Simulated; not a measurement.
Two G0W0 runs on WO3 (P6/mmm).

```xyz
12
Lattice="7.2980 0.0000 0.0000 -3.6490 6.3203 0.0000 0.0000 0.0000 3.8990" Properties=species:S:1:pos:R:3 pbc="T T T"
W     3.6490    0.0000    0.0000
W     1.8245    3.1601    0.0000
W    -1.8245    3.1601    0.0000
O     3.6490    0.0000    1.9495
O     1.8245    3.1601    1.9495
O    -1.8245    3.1601    1.9495
O     0.0000    2.6798    0.0000
O     4.9772    1.3399    0.0000
O     1.3282    4.9804    0.0000
O     3.6490    3.6405    0.0000
O    -1.3282    4.9804    0.0000
O     2.3208    1.3399    0.0000
```

The cell and positions come from the Crystallography Open Database and are kept as given unless a step says otherwise. Spin-orbit coupling is left out unless a run names it.

The first (start LDA, 6×6×6 mesh, 605 empty bands, screening to 130 eV, hard PAW files; 1 × NVIDIA GB200 (shared by 2 runs) with 16 threads of Arm Neoverse V2, shared host) gave, on its mesh: starting gap 0.52 eV, G0W0 gap 1.32 eV, RPA ε∞ (mean) 8.52, 4 min.

The second changes empty bands from 605 to 1242 and screening cutoff (eV) from 130.0 to 210.0. What does it give?

It gave: starting gap 0.52 eV, G0W0 gap 1.37 eV, RPA ε∞ (mean) 8.50, 15 min. The G0W0 gap moves by +0.06 eV, +0.00 eV from the start and +0.06 eV from the correction. Σc changes by −0.24 eV at the valence top and −0.18 eV at the conduction bottom, and Σx − Vxc between them by +0.00 eV.

Limits: not at the basis limit; no spin-orbit coupling; coarse k mesh.

[Paths, hosts, dates, memory and timing lines, banners, echoed tables and standing remarks are left out of the program output.]

[Logs are printed without paths, hosts, clocks, repeated set-up lines and the standing remarks that a program may print on its own settings, such as how far it seeks lower states.]

[Runs of the session that timed out or met a known fault of the program may be left out.]

[Cells called generated may have been cut or substituted from an entry of the Crystallography Open Database or the Materials Project.]

[Hosts, paths, dates, database ids (printed as entryN), source tags and the programs' standing remarks are cut or masked in the printed files.]
